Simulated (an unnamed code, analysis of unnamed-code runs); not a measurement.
# V_S (site 2) (+1) in a 208-atom cell of Li9S3N (Pm-3m)

How does the lattice of Li9S3N (Pm-3m) respond to V_S (site 2) at charge +1, and which states lie at the filling edge? The model is a cell of 208 host atoms with 1 S taken out.

Calculated with the unnamed code; plane-wave PAW DFT, PBEsol; relaxation and single points of a defect supercell at fixed charge in a uniform background.

**1. Set-up**

The cell holds 207 atoms: 144 Li, 47 S and 16 N. Its edges and angles: a = 15.428 Å, b = 15.428 Å, c = 15.428 Å, α = 60.0°, β = 60.0°, γ = 60.0°. It derives from Li9S3N (space group Pm-3m). Nearest the centre at fractional (0.250, 0.750, 0.500): Li90 at 2.48 Å, Li69 at 2.48 Å, Li94 at 2.48 Å, Li60 at 2.48 Å, Li61 at 2.48 Å, Li79 at 2.48 Å, Li83 at 2.48 Å, Li56 at 2.48 Å. The cell carries charge +1.

Known beforehand: the electronic dielectric constant, 4.54, and the static one, 11.18, from a response run on this crystal (DFPT, PBEsol) at that run's own cell.

The cell's shortest repeat is 15.4 Å.

The run is spin-polarised, with the moment locked to 1 μB.

**2. Relaxing the atoms, PBEsol**

Random displacements of about 0.03 Å break the site symmetry at the start, so that the relaxation can reach a distorted minimum if there is one. Forces are taken at the zone centre alone. The cell holds 1 electron fewer than the neutral one, with a uniform background that keeps it neutral on the whole. The electron count is odd, so at least one spin is unpaired; this run locks the moment at 1 μB.

Input file qp1_M1.relax_smeared/input.yaml:

```yaml
crystal:
  lattice:
    - [0.0, 5.45472802, 5.45472802]
    - [5.45472802, 0.0, 5.45472802]
    - [5.45472802, 5.45472802, 0.0]
  atoms:
    - { symbol: Li, position: [0.10848137, 0.6745559, 0.10848137] }
    - { symbol: Li, position: [0.60848137, 0.1745559, 0.60848137] }
    - { symbol: Li, position: [0.10848137, 0.10848137, 0.10848137] }
    - { symbol: Li, position: [0.60848137, 0.60848137, 0.60848137] }
    - { symbol: Li, position: [0.39151863, 0.39151863, 0.39151863] }
    - { symbol: Li, position: [0.89151863, 0.89151863, 0.89151863] }
    - { symbol: Li, position: [0.39151863, 0.8254441, 0.39151863] }
    - { symbol: Li, position: [0.89151863, 0.3254441, 0.89151863] }
    - { symbol: Li, position: [0.3254441, 0.89151863, 0.89151863] }
    - { symbol: Li, position: [0.8254441, 0.39151863, 0.39151863] }
    - { symbol: Li, position: [0.10848137, 0.10848137, 0.6745559] }
    - { symbol: Li, position: [0.60848137, 0.60848137, 0.1745559] }
    - { symbol: Li, position: [0.25, 0.25, 0.25] }
    - { symbol: Li, position: [0.75, 0.75, 0.75] }
    - { symbol: Li, position: [0.1745559, 0.60848137, 0.60848137] }
    - { symbol: Li, position: [0.6745559, 0.10848137, 0.10848137] }
    - { symbol: Li, position: [0.39151863, 0.39151863, 0.8254441] }
    - { symbol: Li, position: [0.89151863, 0.89151863, 0.3254441] }
    - { symbol: S, position: [0.0, 0.0, 0.5] }
    - { symbol: S, position: [0.5, 0.5, 0.0] }
    - { symbol: S, position: [0.0, 0.5, 0.5] }
    - { symbol: S, position: [0.5, 0.0, 0.0] }
    - { symbol: S, position: [0.0, 0.5, 0.0] }
    - { symbol: S, position: [0.5, 0.0, 0.5] }
    - { symbol: "N", position: [0.0, 0.0, 0.0] }
    - { symbol: "N", position: [0.5, 0.5, 0.5] }
  supercell: [2, 2, 2]
  defects: [{ vacancy: 97 }]
total_charge: 1
basis:
  ecutwfc: 420
  xc_grid: 2
hamiltonian:
  xc: pbesol
kpoints:
  mp_grid: { grid: [1, 1, 1] }
magnetization:
  spin_polarized: true
  initial_magnetization: 1
  spin_locking: { lock_magnetization: hard }
scf:
  occupations: { method: fermi_dirac, width: 0.01 }
  max_iter: 60
output:
  forces: true
  charged_corrections: { epsilon: 4.54, static_epsilon: 11.18 }
relax:
  f_tol: 0.01
  max_steps: 80
  random_displacement: { amplitude: 0.03, seed: 7 }
checkpoint:
  write: "../qp1_M1.relax_smeared.run"
  compress: false
  write_wavefunctions: true
  write_every: 100000
```

Command:

```console
dft run input.yaml --threads 4 --pin off --max-ram 15073MiB --backend cpu --events-out ev --progress --plain --runs-dir out
```

Numbers of over 12 decimals in the logs are rounded to 6 here.

Output:

```text
[... repeated set-up lines and file paths are left out, and long positions are rounded to six places ...]
Engine: dft, aarch64-unknown-linux-gnu
Pseudopotentials: kind: paw
Pseudopotential: Li, paw, valence charge 3, recommended cutoff 420 eV (normal), Li.paw
Pseudopotential: S, paw, valence charge 6, recommended cutoff 420 eV (normal), S.paw
Pseudopotential: N, paw, valence charge 5, recommended cutoff 420 eV (normal), N.paw
Functional definition: PBEsol
  exchange = pbesol_x
  correlation = pbesol_c
Crystal: 207 atoms, lattice volume = 2596.805 Å³
Basis set: ecut = 420 eV, 50701 PW (Γ), exchange–correlation on 216×216×216 points (8 copies of the dense FFT grid, shifted against one another)
Bands: 604, of which v1, the nominal top of the filled ones, is band 397 counted from 1 (396 counted from 0)
Symmetry: 1 space group operations
k-points: 1
Non-local potential: Li, projectors of the file, l = 0: 3, l = 1: 2, l = 2: 1
Non-local potential: S, projectors of the file, l = 0: 2, l = 1: 2, l = 2: 2
Non-local potential: N, projectors of the file, l = 0: 2, l = 1: 2, l = 2: 1
PAW form: soft (Blöchl's): semilocal exchange-correlation on the pseudo side does not see the compensation charge
PAW frozen core: S, regenerated for the run's functional, and the local potential with it (the file was generated under x = pbe(κ = 0.804, μ = 0.219515), c = pbe(β = 0.066725))
PAW frozen core: N, regenerated for the run's functional, and the local potential with it (the file was generated under x = pbe(κ = 0.804, μ = 0.219515), c = pbe(β = 0.066725))
PAW one-centre angular grid: Li, 110 points (default); XC on 64 Gauss nodes
PAW one-centre angular grid: S, 110 points (default); XC on 64 Gauss nodes
PAW one-centre angular grid: N, 110 points (default); XC on 64 Gauss nodes
Initial density: superposition of atomic densities (chi_scale 0.1, normalization cell, long waves kept (reshape's long-wave potential 0.22 eV rms))
Starting moments: Σ|m| = 1 μB on 207 of 207 sites
Initial wavefunctions: pseudopotential atomic-orbital guess
Functional: x = pbesol(κ = 0.804, μ = 0.123457), c = pbesol(β = 0.046)
SCF iter   1: F=—  HF=-77126.986103 eV  |F-HF|=—  |Δ(HF+E_count)|=         —  Δρ=2.12e-2 (↑2.06e-2 ↓2.12e-2)  dr2=1.00e2  dr2_m=3.16e-2  M=1.000 μB ∫|m|=1.009 μB  β_m=0.30  ethr=3.10e-3  ⟨swp⟩=6.0  Hψ=5278  notcnv=0  defer=304
preconditioner: auto → Resta (q_TF=auto, 2.239 Å⁻¹)  ε∞=3.4  [insulator: Δε(μ)=0.938 eV  Ē_g=10.634 eV  σ=0.010 eV  W_gap=1.00  n_scr=530 (ndim 8)  ℏωp=16.4 eV  f_vac=0.000  D(μ)=0.00/eV (n_scr^D=0)  ε∞_Penn≈3.4]
spin=Collinear: Resta preconditioning applied to the charge; magnetization (m = ρ↑ − ρ↓) channel mixes plain (no charge-response kernel on spin).
SCF iter   2: F=—  HF=-77106.957201 eV  |F-HF|=—  |Δ(HF+E_count)|=    2.00e1  Δρ=1.25e-2 (↑1.20e-2 ↓1.25e-2)  dr2=2.98e1  dr2_m=1.74e-2  M=1.000 μB ∫|m|=1.013 μB  β_m=0.43  ethr=3.10e-3  ⟨swp⟩=2.0  Hψ=1908  notcnv=0  defer=402
SCF iter   3: F=—  HF=-77099.550873 eV  |F-HF|=—  |Δ(HF+E_count)|=    7.41e0  Δρ=6.54e-3 (↑6.37e-3 ↓6.54e-3)  dr2=6.16e0  dr2_m=3.71e-3  M=1.000 μB ∫|m|=1.027 μB  β_m=0.62  ethr=3.10e-3  ⟨swp⟩=2.0  Hψ=938  notcnv=0  defer=402
SCF iter   4: F=—  HF=-77097.874173 eV  |F-HF|=—  |Δ(HF+E_count)|=    1.68e0  Δρ=1.03e-3 (↑1.03e-3 ↓1.03e-3)  dr2=1.38e-1  dr2_m=6.94e-5  M=1.000 μB ∫|m|=1.048 μB  β_m=0.74  ethr=7.77e-4  ⟨swp⟩=2.0  Hψ=1500  notcnv=0  defer=402
SCF iter   5: F=—  HF=-77097.909606 eV  |F-HF|=—  |Δ(HF+E_count)|=   3.54e-2  Δρ=4.65e-4 (↑4.55e-4 ↓4.65e-4)  dr2=2.54e-2  dr2_m=1.13e-5  M=1.000 μB ∫|m|=1.050 μB  β_m=0.79  ethr=1.74e-5  ⟨swp⟩=2.5  Hψ=1231  notcnv=0  defer=402
SCF iter   6: F=—  HF=-77097.914182 eV  |F-HF|=—  |Δ(HF+E_count)|=   4.58e-3  Δρ=3.70e-4 (↑3.68e-4 ↓3.70e-4)  dr2=1.74e-2  dr2_m=5.14e-7  M=1.000 μB ∫|m|=1.050 μB  β_m=0.64  ethr=3.20e-6  ⟨swp⟩=2.0  Hψ=1230  notcnv=0  defer=402
SCF iter   7: F=—  HF=-77097.911670 eV  |F-HF|=—  |Δ(HF+E_count)|=   2.51e-3  Δρ=4.87e-5 (↑4.86e-5 ↓4.87e-5)  dr2=2.95e-4  dr2_m=2.90e-7  M=1.000 μB ∫|m|=1.049 μB  β_m=0.82  ethr=2.19e-6  ⟨swp⟩=2.0  Hψ=1228  notcnv=0  defer=402
SCF iter   8: F=—  HF=-77097.911713 eV  |F-HF|=—  |Δ(HF+E_count)|=   4.35e-5  Δρ=2.10e-5 (↑2.08e-5 ↓2.10e-5)  dr2=8.49e-5  dr2_m=1.50e-8  M=1.000 μB ∫|m|=1.050 μB  β_m=0.73  ethr=3.72e-8  ⟨swp⟩=2.0  Hψ=1611  notcnv=0  defer=402
SCF iter   9: F=—  HF=-77097.911700 eV  |F-HF|=—  |Δ(HF+E_count)|=   1.33e-5  Δρ=8.72e-6 (↑8.38e-6 ↓8.72e-6)  dr2=1.47e-5  dr2_m=3.93e-9  M=1.000 μB ∫|m|=1.050 μB  β_m=0.66  ethr=1.07e-8  ⟨swp⟩=2.0  Hψ=1217  notcnv=0  defer=402
SCF iter  10: F=-77097.911697 eV  HF=-77097.911697 eV  |F-HF|=1.30e-7  |Δ(HF+E_count)|=   3.10e-6  Δρ=2.37e-6 (↑2.37e-6 ↓2.35e-6)  dr2=6.74e-7  dr2_m=1.30e-9  M=1.000 μB ∫|m|=1.050 μB  ethr=3.15e-10  ⟨swp⟩=2.0  Hψ=2461  notcnv=0
SCF 1 converged in 10 iterations: F = -77097.911697 eV  dr2 = 6.74e-7
  greatest PAW one-centre occupation: 1.000 electrons in one spin orbital (limit 2), on the Li atom at site 16 (counted from 0), in its partial waves of l = 0
relax step   1: F+E_penalty+E_count = -77097.91169664 eV  Δ(F+E_penalty+E_count) = +0.000e0 eV  max|allowed force component| = 6.006e-1 eV/Å  Δτ_max = 0.0000 Å  (10 SCF iters, dr2 threshold 2.50e-6 eV, accepted)
[... the SCF cycles and remarks between the steps are left out from here to the last step ...]
relax step   2: F+E_penalty+E_count = -77098.63183232 eV  Δ(F+E_penalty+E_count) = -7.201e-1 eV  max|allowed force component| = 1.867e-1 eV/Å  Δτ_max = 0.1952 Å  (6 SCF iters, dr2 threshold 2.25e-5 eV, accepted)
relax step   3: F+E_penalty+E_count = -77098.74931347 eV  Δ(F+E_penalty+E_count) = -1.175e-1 eV  max|allowed force component| = 3.297e-2 eV/Å  Δτ_max = 0.0581 Å  (7 SCF iters, dr2 threshold 2.18e-6 eV, accepted)
SCF iter   1: F=—  HF=-77098.754285 eV  |F-HF|=—  |Δ(HF+E_count)|=         —  Δρ=1.94e-4 (↑1.85e-4 ↓1.94e-4)  dr2=5.46e-3  dr2_m=1.92e-6  M=1.000 μB ∫|m|=1.052 μB  β_m=0.30  ethr=5.75e-6  ⟨swp⟩=6.0  Hψ=3491  notcnv=0  defer=405
SCF iter   2: F=—  HF=-77098.753577 eV  |F-HF|=—  |Δ(HF+E_count)|=   7.08e-4  Δρ=1.14e-4 (↑1.06e-4 ↓1.14e-4)  dr2=1.53e-3  dr2_m=9.20e-7  M=1.000 μB ∫|m|=1.052 μB  β_m=0.42  ethr=6.88e-7  ⟨swp⟩=2.0  Hψ=1764  notcnv=0  defer=405
SCF iter   3: F=—  HF=-77098.753383 eV  |F-HF|=—  |Δ(HF+E_count)|=   1.94e-4  Δρ=5.15e-5 (↑4.81e-5 ↓5.15e-5)  dr2=2.64e-4  dr2_m=1.82e-7  M=1.000 μB ∫|m|=1.052 μB  β_m=0.50  ethr=1.92e-7  ⟨swp⟩=2.0  Hψ=1160  notcnv=0  defer=405
SCF iter   4: F=—  HF=-77098.753327 eV  |F-HF|=—  |Δ(HF+E_count)|=   5.65e-5  Δρ=1.15e-5 (↑1.11e-5 ↓1.15e-5)  dr2=1.50e-5  dr2_m=1.11e-8  M=1.000 μB ∫|m|=1.052 μB  β_m=0.67  ethr=3.33e-8  ⟨swp⟩=2.0  Hψ=1214  notcnv=0  defer=405
SCF iter   5: F=—  HF=-77098.753255 eV  |F-HF|=—  |Δ(HF+E_count)|=   7.13e-5  Δρ=2.47e-6 (↑2.44e-6 ↓2.47e-6)  dr2=4.89e-7  dr2_m=9.90e-10  M=1.000 μB ∫|m|=1.052 μB  β_m=0.83  ethr=1.89e-9  ⟨swp⟩=2.0  Hψ=1572  notcnv=0  defer=405
SCF iter   6: F=—  HF=-77098.753256 eV  |F-HF|=—  |Δ(HF+E_count)|=   2.73e-7  Δρ=1.45e-6 (↑1.44e-6 ↓1.45e-6)  dr2=2.63e-7  dr2_m=6.02e-11  M=1.000 μB ∫|m|=1.052 μB  β_m=0.70  ethr=1.26e-11  ⟨swp⟩=3.0  Hψ=2802  notcnv=0
SCF iter   7: F=-77098.753256 eV  HF=-77098.753256 eV  |F-HF|=1.10e-8  |Δ(HF+E_count)|=   3.65e-8  Δρ=4.45e-7 (↑4.40e-7 ↓4.45e-7)  dr2=2.29e-8  dr2_m=2.73e-11  M=1.000 μB ∫|m|=1.052 μB  ethr=1.26e-11  ⟨swp⟩=1.0  Hψ=2430  notcnv=0
SCF 4 converged in 7 iterations: F = -77098.753256 eV  dr2 = 2.29e-8
relax step   4: F+E_penalty+E_count = -77098.75325562 eV  Δ(F+E_penalty+E_count) = -3.942e-3 eV  max|allowed force component| = 3.169e-3 eV/Å  Δτ_max = 0.0129 Å  (7 SCF iters, accepted)
NSCF: frozen V_eff on 1 k-points
the search or the solves at the SCF's close may have found levels that the self-consistency loop had missed (the run counts none). By its estimate they hold under 1e-12 electrons; where the run keeps them, the occupations were computed again with them
the band table was solved once a step of the walk had ended and its energy, with any forces and stress, was formed, with the checks that follow a solve (4826 applications of the Hamiltonian). They found nothing against the state; [...]
SCF converged after 7 iterations
Stability checked in part: among states of this total moment the steps that led to this state did not find it unstable. No probe was made; neither looks for a lower state of another moment (fixed_total_moment; see scf.lower_state_search)
Magnetization: 1.0000 μB (397.0000 up, 396.0000 down)
Absolute magnetization: 1.0516 μB (∫|ρ↑−ρ↓|, with the PAW one-centre terms)
Spin contamination: 0.0038 ħ² per cell (⟨S²⟩ above its minimum at these occupations)
Per-site moments (μB) at R_I (Å): [(-5.359677547146949e-6, 0.843488), (2.740048119721841e-5, 0.835073), (1.730759772496285e-5, 0.842791), [... 204 left out ...]
Free energy (F): -77098.753256 eV
Harris-Foulkes:  -77098.753256 eV  (|F-HF|=1.10e-8)
Internal energy: -77098.753256 eV  (E = F + TS)
E sigma→0 (E₀):  -77098.753256 eV
Fermi energy:    4.811429 (↑ 5.191619, ↓ 4.446804) eV
--- Per-component energies (eV) ---
  E_band       = -11929.967193
  E_kinetic    = 10394.422598
  E_local      = -25844.909137  (includes V_loc(G=0)·N_el)
  E_nonlocal   = -2700.429118
  E_hartree    = 7938.955708
  E_xc         = -7096.782871
  E_vxc        = -7437.394662  (∫ρ·V_xc dr)
  E_paw        = -32237.180790  (= ΣΔE_a)
  E_vpaw       = -2219.574165  (= ΣTr[D̂ρ^β])
  E_aug_tail   = 0.004259  (compensation charges beyond the density's cutoff)
  E_ewald      = -27556.195104
  E_core_change = 3.361198  (= ΣΔE_core)
  E_smearing   = -0.000000  (= −TS)
  E_closure    = 0.000000  (closes the sum)
  E_deformation_potential = 13.954380  (in the stress; not in F)
  Σ components = -77098.753256   (vs F -77098.753256, Δ=0.00e0)
--- Forces (eV/Å), atoms counted from 1 ---
  atom   1  Li    -0.00055222    -0.00014623    -0.00013231
  atom   2  Li    -0.00095039     0.00077929    -0.00040613
  [... 53 atoms left out ...]
  atom  56  Li     0.00096790     0.00118846    -0.00008737
  [... 3 atoms left out ...]
  atom  60  Li     0.00103843    -0.00134401    -0.00047905
  atom  61  Li    -0.00037167     0.00134363     0.00028246
  [... 4 atoms left out ...]
  atom  66  Li    -0.00029197     0.00028774    -0.00067801
  [... 2 atoms left out ...]
  atom  69  Li     0.00036175     0.00083611    -0.00012788
  [... 9 atoms left out ...]
  atom  79  Li    -0.00079471     0.00131455     0.00070964
  [... 3 atoms left out ...]
  atom  83  Li    -0.00069454    -0.00142009     0.00033490
  [... 6 atoms left out ...]
  atom  90  Li    -0.00062821    -0.00161627     0.00009595
  atom  91  Li     0.00019927    -0.00017052    -0.00038062
  [... 2 atoms left out ...]
  atom  94  Li     0.00003515    -0.00086274    -0.00020917
  [... 113 atoms left out ...]
  max |Σ_I F_I| component: 1.41e-5 eV/Å
--- Charged-cell corrections in eV (Makov–Payne, q = +1.000 e, ε = 11.180) ---
  F (periodic)     = -77098.753256  (uncorrected; the corrections below are reported, never added to it)
  E_corr1          = +0.135323  (monopole, q²α_M/2εL)
  F Makov-Payne    = -77098.617932  (F + E_corr1; no measured alignment; for a localised charge, not one spread in a band: unchecked)
  no potential alignment in this run, which stands beside a crystal: run the host's input off dft write-host-input, and read the two finished runs by dft place-levels (neither reads a slab, a wire or a sheet, whose cell leaves a vacuum)
--- Band table (eV) ---
  k-point 0 ↑: bands = ["-41.6368", "-41.6363", "-41.6177", "-41.6176", [... 596 left out ...] "11.3301", "11.5226", "11.5904", "11.5906"]
  k-point 0 ↓: bands = ["-41.6270", "-41.6265", "-41.6171", "-41.6171", [... 596 left out ...] "11.3362", "11.5349", "11.6072", "11.6283"]
--- Relaxed structure (4 steps of the walk, 4 accepted, 0 SCFs on fresh bases) ---
  F+E_penalty+E_count = -77098.75325562 eV   max|allowed force component| = 3.169e-3 eV/Å
  atoms:
    - { symbol: Li, position: [0.054284, 0.337838, 0.054058] }
    - { symbol: Li, position: [0.304322, 0.089308, 0.303300] }
    [... 53 atoms left out ...]
    - { symbol: Li, position: [0.307614, 0.807548, 0.294756] }
    [... 3 atoms left out ...]
    - { symbol: Li, position: [0.455369, 0.659829, 0.442486] }
    - { symbol: Li, position: [0.159846, 0.955164, 0.442596] }
    [... 4 atoms left out ...]
    - { symbol: Li, position: [0.383515, 0.883602, 0.366543] }
    [... 2 atoms left out ...]
    - { symbol: Li, position: [0.192475, 0.692569, 0.409892] }
    [... 9 atoms left out ...]
    - { symbol: Li, position: [0.044651, 0.840234, 0.557667] }
    [... 3 atoms left out ...]
    - { symbol: Li, position: [0.192465, 0.692475, 0.705404] }
    [... 6 atoms left out ...]
    - { symbol: Li, position: [0.307568, 0.807511, 0.590280] }
    - { symbol: Li, position: [0.116522, 0.616512, 0.633574] }
    [... 2 atoms left out ...]
    - { symbol: Li, position: [0.340196, 0.544870, 0.557611] }
    [... 113 atoms left out ...]
```

Run time: 6.7 min. Hardware: 4 threads of Arm Neoverse V1, shared host; peak memory 8.1 GiB; 27 min of CPU time.

Step by step:

```
step  energy less that of the first step (eV)  largest force component (eV/Å)
   1                                   0.0000                          0.6006
   2                                  -0.7201                          0.1867
   3                                  -0.8376                          0.0330
   4                                  -0.8416                          0.0032
```

The atoms that moved most (Å, from the sites as typed, ahead of the random displacement):

```
atom      dx      dy      dz  length
Li66   0.000   0.000   0.186   0.186
Li91   0.000   0.000  -0.186   0.186
Li60  -0.069   0.068   0.073   0.121
Li79   0.068  -0.068  -0.073   0.121
Li56  -0.069  -0.068   0.072   0.121
Li83   0.068   0.068  -0.072   0.121
Li90   0.067   0.068   0.072   0.119
Li69  -0.067  -0.068  -0.071   0.119
```

The largest force component ends at 0.0032 eV/Å, within the tolerance of 0.01 eV/Å. The energy fell by 0.84 eV, counted from the randomly displaced start.

Neighbours of the ideal centre at the end:

```
atom  distance (Å)
Li69         2.600
Li94         2.600
Li61         2.601
Li56         2.602
Li79         2.603
Li60         2.603
Li90         2.603
Li83         2.604
```

(Part 1 of 2 ends here.)

[Logs are printed without paths, hosts, clocks, repeated set-up lines and the standing remarks that a program may print on its own settings, such as how far it seeks lower states.]

[Hosts, paths, dates, database ids (printed as entryN), source tags and the programs' standing remarks are cut or masked in the printed files.]

[A defect's name tells the site on which it was built; relaxed atoms can leave that site.]

[For some hosts the program warned that the k-mesh of the response run may be too coarse for force constants and the static dielectric constant; such warnings are not shown here.]
